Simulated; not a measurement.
# ZrO2 (P2_1/c): Si_O, q = 0

Aim: the structure, spin and electronic states of Si_O in ZrO2 (P2_1/c) with charge 0. The model is a cell of 96 host atoms with 1 O taken out and 1 Si put in.

Program: an electronic-structure code. Level of theory: plane-wave PAW DFT, r2SCAN and PBEsol; relaxation and single points of a defect supercell. Results are calculated unless marked as measured.

### Step 1. The starting structure

The cell holds 96 atoms: 32 Zr, 63 O and 1 Si. Cell: a = 10.304 Å, b = 10.454 Å, c = 10.658 Å, α = 90.0°, β = 99.4°, γ = 90.0°. It derives from ZrO2 (space group P2_1/c). Nearest the centre at fractional (0.465, 0.417, 0.578): Si24 at 0.00 Å, Zr14 at 2.05 Å, Zr88 at 2.07 Å, Zr1 at 2.16 Å, O10 at 2.55 Å, O77 at 2.58 Å, O23 at 2.80 Å, O11 at 2.80 Å.

Screening for the image-charge correction: ε∞ = principal values (4.99, 5.46, 5.48), ε0 = principal values (17.55, 22.75, 24.92), computed on the host (DFPT, PBEsol, on the r2SCAN cell), and a cell off the functional's own equilibrium shifts the ionic part.

The cell's shortest repeat is 10.3 Å.

Spin is on, and the cell's moment is fixed at 2 μB.

### Step 2. Geometry, r2SCAN

Each atom starts 0.05 Å or so off its site in a random direction. Forces are taken at one point at (¼, ¼, ¼). The moment is locked at 2 μB to get this spin state; other moments, where tried, are runs of their own.

File q0_M2.relax/input.yaml:

```yaml
crystal:
  lattice:
    - [5.15224356, 0.0, 0.00176417]
    - [0.0, 5.22701853, 0.0]
    - [-0.87177064, 0.0, 5.25741753]
  atoms:
    - { symbol: Zr, position: [0.7238563, 0.95788826, 0.79024022] }
    - { symbol: Zr, position: [0.7238563, 0.54211174, 0.29024022] }
    - { symbol: Zr, position: [0.2761437, 0.45788826, 0.70975978] }
    - { symbol: Zr, position: [0.2761437, 0.04211174, 0.20975978] }
    - { symbol: O, position: [0.06920479, 0.16631108, 0.84402479] }
    - { symbol: O, position: [0.06920479, 0.33368892, 0.34402479] }
    - { symbol: O, position: [0.55039684, 0.25737204, 0.0220931] }
    - { symbol: O, position: [0.44960316, 0.75737204, 0.4779069] }
    - { symbol: O, position: [0.55039684, 0.24262796, 0.5220931] }
    - { symbol: O, position: [0.44960316, 0.74262796, 0.9779069] }
    - { symbol: O, position: [0.93079521, 0.66631108, 0.65597521] }
    - { symbol: O, position: [0.93079521, 0.83368892, 0.15597521] }
  supercell: [2, 2, 2]
  defects: [{ substitution: { at: 23, symbol: Si } }]
basis:
  ecutwfc: 500
  xc_grid: 2
hamiltonian:
  xc: r2scan
  pseudopotentials: { kind: paw, paw: { folder: soft_1 } }
kpoints:
  mp_grid: { grid: [1, 1, 1], shift: [0.25, 0.25, 0.25] }
magnetization:
  spin_polarized: true
  initial_magnetization: 2
  spin_locking: { lock_magnetization: hard }
scf:
  occupations: { method: fixed }
  max_iter: 60
output:
  forces: true
  charged_corrections:
    epsilon: [[5.41, 0.0, 0.17], [0.0, 5.46, 0.0], [0.17, 0.0, 5.06]]
    static_epsilon: [[24.57, 0.0, 1.56], [0.0, 22.75, 0.0], [1.56, 0.0, 17.9]]
relax:
  f_tol: 0.02
  max_steps: 80
  random_displacement: { amplitude: 0.05, seed: 2975 }
checkpoint:
  write: "../q0_M2.relax.run"
  compress: false
  write_wavefunctions: true
  write_every: 100000
```

Command:

```console
$ dft run input.yaml --threads 4 --pin off --max-ram 15073MiB --backend cpu --events-out ev --progress --plain --runs-dir out
```

Numbers of over 12 decimals in the logs are rounded to 6 here.

What it wrote:

```text
[... repeated set-up lines and file paths are left out, and long positions are rounded to six places ...]
Warning: This run holds its total moment fixed (magnetization.spin_locking.lock_magnetization: hard) and mixes its density by anderson or broyden (scf.mixing.algorithm, typed or taken by auto). [...]
Engine: dft, aarch64-unknown-linux-gnu
Pseudopotentials: kind: paw
Pseudopotential: Zr, paw, valence charge 12, recommended cutoff 500 eV (meta_gga), soft_1/Zr.paw
Pseudopotential: O, paw, valence charge 6, recommended cutoff 500 eV (meta_gga), soft_1/O.paw
Pseudopotential: Si, paw, valence charge 4, recommended cutoff 500 eV (meta_gga), soft_1/Si.paw
Functional definition: r2SCAN
  parameter k0 = 0.174
  parameter k1 = 0.065
  parameter a1 = 4.9479
  exchange = r2scan_x(k0 = k0, k1 = k1, a1 = a1)
  correlation = r2scan_c
Crystal: 96 atoms, lattice volume = 1132.759 Å³
Basis set: ecut = 500 eV, 28759 PW (Γ), exchange–correlation on 160×160×160 points (8 copies of the dense FFT grid, shifted against one another)
Bands: 480, of which v1, the nominal top of the filled ones, is band 383 counted from 1 (382 counted from 0)
Symmetry: 1 space group operations
k-points: 1
Non-local potential: Zr, projectors of the file, l = 0: 3, l = 1: 2, l = 2: 2, l = 3: 1
Non-local potential: O, projectors of the file, l = 0: 2, l = 1: 2, l = 2: 1
Non-local potential: Si, projectors of the file, l = 0: 2, l = 1: 2, l = 2: 1
PAW form: soft (Blöchl's): semilocal exchange-correlation on the pseudo side does not see the compensation charge
PAW frozen core: Zr, regenerated for the run's functional (the file was generated under x = pbe(κ = 0.804, μ = 0.219515), c = pbe(β = 0.066725))
PAW frozen core: O, regenerated for the run's functional (the file was generated under x = pbe(κ = 0.804, μ = 0.219515), c = pbe(β = 0.066725))
PAW frozen core: Si, regenerated for the run's functional (the file was generated under x = pbe(κ = 0.804, μ = 0.219515), c = pbe(β = 0.066725))
PAW one-centre angular grid: Zr, 590 points (default); XC on 160 Gauss nodes
PAW one-centre angular grid: O, 302 points (default); XC on 160 Gauss nodes
PAW one-centre angular grid: Si, 302 points (default); XC on 160 Gauss nodes
Initial density: superposition of atomic densities (chi_scale 0.1, normalization cell, long waves kept (reshape's long-wave potential 0.42 eV rms))
Starting moments: Σ|m| = 2 μB on 96 of 96 sites
Initial wavefunctions: pseudopotential atomic-orbital guess
Functional: x = r2scan, c = r2scan; τ floored in thin density (d = 2e-4 eV/Å³)
SCF iter   1: F=—  HF=-170880.102455 eV  |F-HF|=—  |Δ(HF+E_count)|=         —  Δρ=3.34e-2 (↑3.19e-2 ↓3.34e-2)  dr2=9.52e1  dr2_τ=2.01e0  dr2_m=3.22e-1  M=2.000 μB ∫|m|=2.133 μB  β_m=1.20  ethr=3.10e-3  ⟨swp⟩=5.0  Hψ=3178  notcnv=0  defer=186
preconditioner: auto → Resta (q_TF=auto, 2.556 Å⁻¹)  ε∞=3.8  [insulator: Δε(μ)=0.073 eV  Ē_g=17.463 eV  n_scr=316 (ndim 8)  ℏωp=29.1 eV  f_vac=0.000  ε∞_Penn≈3.8]
spin=Collinear: Resta preconditioning applied to the charge; magnetization (m = ρ↑ − ρ↓) channel mixes plain (no charge-response kernel on spin).
SCF iter   2: F=—  HF=-170874.117973 eV  |F-HF|=—  |Δ(HF+E_count)|=    5.98e0  Δρ=2.41e-2 (↑2.28e-2 ↓2.41e-2)  dr2=2.46e1  dr2_τ=3.14e-1  dr2_m=5.61e-1  M=2.000 μB ∫|m|=2.579 μB  β_m=1.20  ethr=3.10e-3  ⟨swp⟩=3.0  Hψ=1420  notcnv=0  defer=189  κ⁻¹=1.0e0(r=1)
SCF iter   3: F=—  HF=-170876.587484 eV  |F-HF|=—  |Δ(HF+E_count)|=    2.47e0  Δρ=1.52e-2 (↑1.50e-2 ↓1.52e-2)  dr2=8.85e0  dr2_τ=1.38e-1  dr2_m=9.23e-2  M=2.000 μB ∫|m|=2.341 μB  β_m=1.20  ethr=3.10e-3  ⟨swp⟩=2.5  Hψ=1427  notcnv=0  defer=186  κ⁻¹=1.3e-1(r=2)
SCF iter   4: F=—  HF=-170877.674782 eV  |F-HF|=—  |Δ(HF+E_count)|=    1.09e0  Δρ=8.63e-3 (↑8.62e-3 ↓8.63e-3)  dr2=2.54e0  dr2_τ=3.99e-2  dr2_m=1.13e-2  M=2.000 μB ∫|m|=2.233 μB  β_m=1.20  ethr=1.16e-3  ⟨swp⟩=3.0  Hψ=1296  notcnv=0  defer=190  κ⁻¹=2.2e-2(r=3)
SCF iter   5: F=—  HF=-170877.943533 eV  |F-HF|=—  |Δ(HF+E_count)|=   2.69e-1  Δρ=3.71e-3 (↑3.29e-3 ↓3.71e-3)  dr2=4.89e-1  dr2_τ=6.93e-3  dr2_m=8.02e-3  M=2.000 μB ∫|m|=2.173 μB  β_m=1.20  ethr=3.31e-4  ⟨swp⟩=3.0  Hψ=1289  notcnv=0  defer=190  κ⁻¹=6.9e-3(r=4)
SCF iter   6: F=—  HF=-170878.012733 eV  |F-HF|=—  |Δ(HF+E_count)|=   6.92e-2  Δρ=2.34e-3 (↑1.70e-3 ↓2.34e-3)  dr2=1.81e-1  dr2_τ=1.39e-3  dr2_m=3.79e-3  M=2.000 μB ∫|m|=2.156 μB  β_m=1.20  ethr=6.39e-5  ⟨swp⟩=3.0  Hψ=1997  notcnv=0  defer=190  κ⁻¹=7.3e-4(r=5)
SCF iter   7: F=—  HF=-170878.043014 eV  |F-HF|=—  |Δ(HF+E_count)|=   3.03e-2  Δρ=1.48e-3 (↑1.20e-3 ↓1.48e-3)  dr2=7.92e-2  dr2_τ=4.14e-4  dr2_m=6.43e-4  M=2.000 μB ∫|m|=2.135 μB  β_m=1.20  ethr=2.36e-5  ⟨swp⟩=3.0  Hψ=1875  notcnv=0  defer=190  κ⁻¹=3.0e-4(r=6)
SCF iter   8: F=—  HF=-170878.054619 eV  |F-HF|=—  |Δ(HF+E_count)|=   1.16e-2  Δρ=8.06e-4 (↑7.31e-4 ↓8.06e-4)  dr2=2.83e-2  dr2_τ=1.15e-4  dr2_m=3.03e-4  M=2.000 μB ∫|m|=2.137 μB  β_m=1.20  ethr=1.03e-5  ⟨swp⟩=3.5  Hψ=1989  notcnv=0  defer=190  κ⁻¹=7.6e-5(r=7)
SCF iter   9: F=—  HF=-170878.053135 eV  |F-HF|=—  |Δ(HF+E_count)|=   1.48e-3  Δρ=3.83e-4 (↑3.01e-4 ↓3.83e-4)  dr2=5.24e-3  dr2_τ=3.07e-5  dr2_m=1.49e-4  M=2.000 μB ∫|m|=2.123 μB  β_m=1.20  ethr=3.69e-6  ⟨swp⟩=3.0  Hψ=1879  notcnv=0  defer=190  κ⁻¹=2.7e-5(r=8)
SCF iter  10: F=—  HF=-170878.051527 eV  |F-HF|=—  |Δ(HF+E_count)|=   1.61e-3  Δρ=1.56e-4 (↑1.56e-4 ↓1.54e-4)  dr2=1.08e-3  dr2_τ=7.77e-6  dr2_m=2.43e-5  M=2.000 μB ∫|m|=2.125 μB  β_m=1.20  ethr=6.85e-7  ⟨swp⟩=3.0  Hψ=2090  notcnv=0  defer=190  κ⁻¹=6.5e-5(r=8)
SCF iter  11: F=—  HF=-170878.051485 eV  |F-HF|=—  |Δ(HF+E_count)|=   4.20e-5  Δρ=7.49e-5 (↑6.24e-5 ↓7.49e-5)  dr2=1.91e-4  dr2_τ=1.60e-6  dr2_m=4.83e-6  M=2.000 μB ∫|m|=2.126 μB  β_m=1.20  ethr=1.41e-7  ⟨swp⟩=3.0  Hψ=1868  notcnv=0  defer=190  κ⁻¹=3.6e-5(r=8)
SCF iter  12: F=—  HF=-170878.051535 eV  |F-HF|=—  |Δ(HF+E_count)|=   5.07e-5  Δρ=3.36e-5 (↑2.76e-5 ↓3.36e-5)  dr2=3.05e-5  dr2_τ=3.33e-7  dr2_m=8.71e-7  M=2.000 μB ∫|m|=2.126 μB  β_m=1.20  ethr=2.49e-8  ⟨swp⟩=3.0  Hψ=1874  notcnv=0  defer=190  κ⁻¹=1.7e-5(r=8)
SCF iter  13: F=—  HF=-170878.051549 eV  |F-HF|=—  |Δ(HF+E_count)|=   1.39e-5  Δρ=2.24e-5 (↑1.89e-5 ↓2.24e-5)  dr2=1.44e-5  dr2_τ=1.22e-7  dr2_m=1.41e-7  M=2.000 μB ∫|m|=2.125 μB  β_m=1.20  ethr=1.31e-9  ⟨swp⟩=4.0  Hψ=2829  notcnv=0  κ⁻¹=1.3e-5(r=8)
SCF iter  14: F=-170878.051559 eV  HF=-170878.051558 eV  |F-HF|=9.68e-7  |Δ(HF+E_count)|=   9.10e-6  Δρ=1.07e-5 (↑8.59e-6 ↓1.07e-5)  dr2=3.41e-6  dr2_τ=2.86e-8  dr2_m=7.10e-8  M=2.000 μB ∫|m|=2.125 μB  ethr=1.31e-9  ⟨swp⟩=4.0  Hψ=2856  notcnv=0
SCF 1 converged in 14 iterations: F = -170878.051559 eV  dr2 = 3.41e-6
[...]
relax step  12: F+E_penalty+E_count = -170886.89454971 eV  Δ(F+E_penalty+E_count) = -4.264e-2 eV  max|allowed force component| = 1.669e-1 eV/Å  Δτ_max = 0.0644 Å  (8 SCF iters, dr2 threshold 9.83e-5 eV, accepted)
relax step  13: F+E_penalty+E_count = -170886.90561053 eV  Δ(F+E_penalty+E_count) = -1.106e-2 eV  max|allowed force component| = 8.786e-2 eV/Å  Δτ_max = 0.0175 Å  (8 SCF iters, dr2 threshold 4.42e-6 eV, accepted)
relax step  14: F+E_penalty+E_count = -170886.90953855 eV  Δ(F+E_penalty+E_count) = -3.928e-3 eV  max|allowed force component| = 4.888e-2 eV/Å  Δτ_max = 0.0183 Å  (8 SCF iters, dr2 threshold 1.23e-6 eV, accepted)
relax step  15: F+E_penalty+E_count = -170886.90981655 eV  Δ(F+E_penalty+E_count) = -2.780e-4 eV  max|allowed force component| = 6.926e-2 eV/Å  Δτ_max = 0.0159 Å  (9 SCF iters, dr2 threshold 6.62e-7 eV, accepted)
relax step  16: F+E_penalty+E_count = -170886.90572338 eV  Δ(F+E_penalty+E_count) = +4.093e-3 eV  max|allowed force component| = 1.234e-1 eV/Å  Δτ_max = 0.0331 Å  (9 SCF iters, dr2 threshold 1.48e-6 eV, rejected (line search))
relax step  17: F+E_penalty+E_count = -170886.90994616 eV  Δ(F+E_penalty+E_count) = -1.296e-4 eV  max|allowed force component| = 4.937e-2 eV/Å  Δτ_max = 0.0166 Å  (11 SCF iters, accepted)
relax step  18: F+E_penalty+E_count = -170886.91108654 eV  Δ(F+E_penalty+E_count) = -1.140e-3 eV  max|allowed force component| = 1.336e-2 eV/Å  Δτ_max = 0.0132 Å  (7 SCF iters, dr2 threshold 1.24e-6 eV, accepted)
iter 1 solved again at ethr=4.58e-11 eV; its pass at ethr=3.10e-3 eV (dr2=3.51e-7 eV) is discarded
SCF iter   1: F=—  HF=-170886.911087 eV  |F-HF|=—  |Δ(HF+E_count)|=         —  Δρ=3.22e-6 (↑3.22e-6 ↓3.10e-6)  dr2=3.51e-7  dr2_τ=4.75e-9  dr2_m=3.88e-9  M=2.000 μB ∫|m|=2.129 μB  β_m=1.20  ethr=4.58e-11  ⟨swp⟩=1.0  Hψ=2330  notcnv=0  defer=185
SCF iter   2: F=—  HF=-170886.911087 eV  |F-HF|=—  |Δ(HF+E_count)|=   5.07e-8  Δρ=2.34e-6 (↑2.34e-6 ↓2.34e-6)  dr2=2.07e-7  dr2_τ=2.45e-9  dr2_m=3.18e-10  M=2.000 μB ∫|m|=2.129 μB  β_m=1.20  ethr=4.58e-11  ⟨swp⟩=2.0  Hψ=1481  notcnv=0  defer=185  κ⁻¹=1.0e0(r=1)
SCF iter   3: F=—  HF=-170886.911087 eV  |F-HF|=—  |Δ(HF+E_count)|=   6.53e-8  Δρ=8.40e-7 (↑8.40e-7 ↓7.04e-7)  dr2=3.00e-8  dr2_τ=8.93e-10  dr2_m=1.78e-9  M=2.000 μB ∫|m|=2.129 μB  β_m=1.20  ethr=1.31e-11  ⟨swp⟩=2.0  Hψ=3166  notcnv=0  κ⁻¹=2.2e-2(r=2)
SCF iter   4: F=-170886.911087 eV  HF=-170886.911087 eV  |F-HF|=4.10e-9  |Δ(HF+E_count)|=   9.43e-9  Δρ=6.37e-7 (↑6.37e-7 ↓5.37e-7)  dr2=2.38e-8  dr2_τ=1.68e-10  dr2_m=3.43e-10  M=2.000 μB ∫|m|=2.129 μB  ethr=3.91e-12  ⟨swp⟩=3.5  Hψ=2387  notcnv=0
SCF 19 converged in 4 iterations: F = -170886.911087 eV  dr2 = 2.38e-8
relax step  19: F+E_penalty+E_count = -170886.91108664 eV  Δ(F+E_penalty+E_count) = -1.030e-7 eV  max|allowed force component| = 1.332e-2 eV/Å  Δτ_max = 0.0000 Å  (4 SCF iters, accepted)
NSCF: frozen V_eff on 1 k-points
the band table was solved once a step of the walk had ended and its energy, with any forces and stress, was formed, with the checks that follow a solve (3936 applications of the Hamiltonian). They found nothing against the state; [...]
iter 1 solved again at ethr=3.11e-12 eV; its pass at ethr=3.10e-3 eV (dr2=2.38e-8 eV) is discarded
SCF iter   1: F=—  HF=-170886.911087 eV  |F-HF|=—  |Δ(HF+E_count)|=         —  Δρ=6.37e-7 (↑6.37e-7 ↓5.37e-7)  dr2=2.38e-8  dr2_τ=1.68e-10  dr2_m=3.44e-10  M=2.000 μB ∫|m|=2.129 μB  β_m=1.20  ethr=3.11e-12  ⟨swp⟩=2.0  Hψ=3269  notcnv=0
SCF iter   2: F=-170886.911087 eV  HF=-170886.911087 eV  |F-HF|=1.40e-9  |Δ(HF+E_count)|=   1.92e-9  Δρ=4.46e-7 (↑4.46e-7 ↓4.34e-7)  dr2=1.39e-8  dr2_τ=7.08e-11  dr2_m=2.35e-11  M=2.000 μB ∫|m|=2.129 μB  ethr=3.11e-12  ⟨swp⟩=3.0  Hψ=2440  notcnv=0
SCF 20 converged in 2 iterations: F = -170886.911087 eV  dr2 = 1.39e-8
NSCF: frozen V_eff on 1 k-points
the band table was solved once a step of the walk had ended and its energy, with any forces and stress, was formed, with the checks that follow a solve (2678 applications of the Hamiltonian). They found nothing against the state; [...]
SCF converged after 2 iterations
Stability not checked: this state was not tested for a lower state beside it, because the mixer in use, unlike msr1, does not test its closes by its own steps (another_mixer; see scf.mixing.algorithm and scf.lower_state_search)
Magnetization: 2.0000 μB (384.0000 up, 382.0000 down)
Absolute magnetization: 2.1411 μB (∫|ρ↑−ρ↓|, with the PAW one-centre terms)
Spin contamination: 0.0150 ħ² per cell (⟨S²⟩ above its minimum at these occupations)
Per-site moments (μB) at R_I (Å): [(0.057317, 0.843779), (0.00136621, 0.844397), (0.00438886, 0.850965), [... 93 left out ...]
Free energy (F): -170886.911087 eV
Harris-Foulkes:  -170886.911087 eV  (|F-HF|=1.40e-9)
Internal energy: -170886.911087 eV  (E = F + TS)
E sigma→0 (E₀):  -170886.911087 eV
Fermi energy:    13.861991 (↑ 13.861991, ↓ 12.212609) eV
--- Per-component energies (eV) ---
  E_band       = -3551.447102
  E_kinetic    = 20925.962518
  E_local      = -39795.817749  (includes V_loc(G=0)·N_el)
  E_nonlocal   = 5573.985742
  E_hartree    = 13941.822326
  E_xc         = -9371.629489
  E_vxc        = -13067.230244  (∫ρ·V_xc dr)
  E_paw        = -106274.879429  (= ΣΔE_a)
  E_vpaw       = -5868.562814  (= ΣTr[D̂ρ^β])
  E_aug_tail   = 0.016756  (compensation charges beyond the density's cutoff)
  E_vtau       = 796.552991  (kinetic-family band-sum trace: ∫τ·v_τ [+ j·A + Jᵃ·Aᵃ] dr)
  E_ewald      = -55879.011298
  E_core_change = -7.360462  (= ΣΔE_core)
  E_smearing   = -0.000000  (= −TS)
  E_closure    = 0.000000  (closes the sum)
  Σ components = -170886.911087   (vs F -170886.911087, Δ=0.00e0)
--- Forces (eV/Å), atoms counted from 1 ---
  atom   1  Zr    -0.00312145    -0.00066008    -0.00661110
  atom   2  Zr    -0.00219039    -0.00326979     0.00182009
  [... 7 atoms left out ...]
  atom  10  O      0.00640532     0.01046985     0.00934377
  atom  11  O      0.00089019     0.00297199     0.00296265
  [... 2 atoms left out ...]
  atom  14  Zr    -0.00318776    -0.00855389    -0.00120916
  [... 8 atoms left out ...]
  atom  23  O     -0.00186174     0.00394434     0.00198062
  atom  24  Si     0.00934770     0.00471615     0.00102728
  [... 41 atoms left out ...]
  atom  66  O      0.00103459    -0.00061894     0.00049162
  [... 10 atoms left out ...]
  atom  77  O      0.00155113     0.00205159     0.00067881
  [... 10 atoms left out ...]
  atom  88  Zr    -0.00720895    -0.00790891    -0.00364181
  [... 1 atom left out ...]
  atom  90  O     -0.00741275    -0.00895858     0.00153128
  [... 6 atoms left out ...]
  max |Σ_I F_I| component: 5.40e-4 eV/Å
--- Band table (eV) ---
  k-point 0 ↑: bands = ["-38.9952", "-38.9123", "-38.8942", "-38.8853", [... 472 left out ...] "17.5580", "17.6163", "17.6395", "17.7046"]
  k-point 0 ↓: bands = ["-38.9729", "-38.9093", "-38.8904", "-38.8821", [... 472 left out ...] "17.5787", "17.6366", "17.6671", "17.7260"]
--- Relaxed structure (19 steps of the walk, 18 accepted, 0 SCFs on fresh bases) ---
  F+E_penalty+E_count = -170886.91108664 eV   max|allowed force component| = 1.332e-2 eV/Å
  atoms:
    - { symbol: Zr, position: [0.367805, 0.483933, 0.391047] }
    - { symbol: Zr, position: [0.362408, 0.271638, 0.144176] }
    [... 7 atoms left out ...]
    - { symbol: O, position: [0.234504, 0.370866, 0.491099] }
    - { symbol: O, position: [0.466872, 0.331115, 0.332946] }
    [... 2 atoms left out ...]
    - { symbol: Zr, position: [0.351943, 0.265804, 0.652467] }
    [... 8 atoms left out ...]
    - { symbol: O, position: [0.454741, 0.310722, 0.847608] }
    - { symbol: Si, position: [0.448351, 0.499893, 0.655191] }
    [... 41 atoms left out ...]
    - { symbol: O, position: [0.533162, 0.171374, 0.668346] }
    [... 10 atoms left out ...]
    - { symbol: O, position: [0.546918, 0.576173, 0.416877] }
    [... 10 atoms left out ...]
    - { symbol: Zr, position: [0.669261, 0.514877, 0.593800] }
    [... 1 atom left out ...]
    - { symbol: O, position: [0.518933, 0.655925, 0.669188] }
    [... 6 atoms left out ...]
```

Wall time 31 min (4 threads of Arm Neoverse V2, shared host); peak memory 7.7 GiB; 2.1 h of CPU time.

Step by step:

```tsv
step	energy less that of the first step (eV)	largest force component (eV/Å)
1	0.0000	9.7372
2	-4.7644	3.6496
3	-6.8485	1.3964
4	-7.3977	0.8492
5	-7.7247	0.7772
6	-8.0395	0.8127
7	-8.3401	0.7271
8	-8.5682	0.3719
9	-8.6946	0.5705
10	-8.7536	0.4271
11	-8.8003	0.4189
12	-8.8430	0.1669
13	-8.8541	0.0879
14	-8.8580	0.0489
15	-8.8583	0.0693
16	-8.8542	0.1234
17	-8.8584	0.0494
18	-8.8595	0.0134
19	-8.8595	0.0133
```

Relaxation step 16 was tried and not accepted.

The atoms that moved most (Å, from the sites as typed, ahead of the random displacement):

```tsv
atom	dx	dy	dz	length
Si24	-0.311	0.868	0.813	1.229
Zr88	0.340	-0.065	-0.115	0.365
O23	-0.145	-0.235	0.207	0.345
O91	0.154	0.087	-0.109	0.208
O90	-0.157	-0.115	-0.029	0.197
O20	-0.180	-0.052	0.059	0.196
O77	0.135	-0.073	-0.053	0.162
Zr14	-0.117	-0.055	0.078	0.151
```

The largest force component ends at 0.0133 eV/Å, within the tolerance of 0.02 eV/Å. The energy fell by 8.86 eV, counted from the randomly displaced start.

Neighbours of Si24 at the end:

```tsv
atom	distance (Å)
O90	1.782
Zr88	2.474
O43	2.588
Zr14	2.640
O45	2.709
Zr1	2.807
Zr13	2.816
O23	2.842
```

Among the atoms that came to bonding distance: O90–Si24 1.78 Å (from 2.85).

(Continued in part 2 of 2.)

[Logs are printed without paths, hosts, clocks, repeated set-up lines and the standing remarks that a program may print on its own settings, such as how far it seeks lower states.]

[Hosts, paths, dates, database ids (printed as entryN), source tags and the programs' standing remarks are cut or masked in the printed files.]

[A defect's name tells the site on which it was built; relaxed atoms can leave that site.]

[For some hosts the program warned that the k-mesh of the response run may be too coarse for force constants and the static dielectric constant; such warnings are not shown here.]
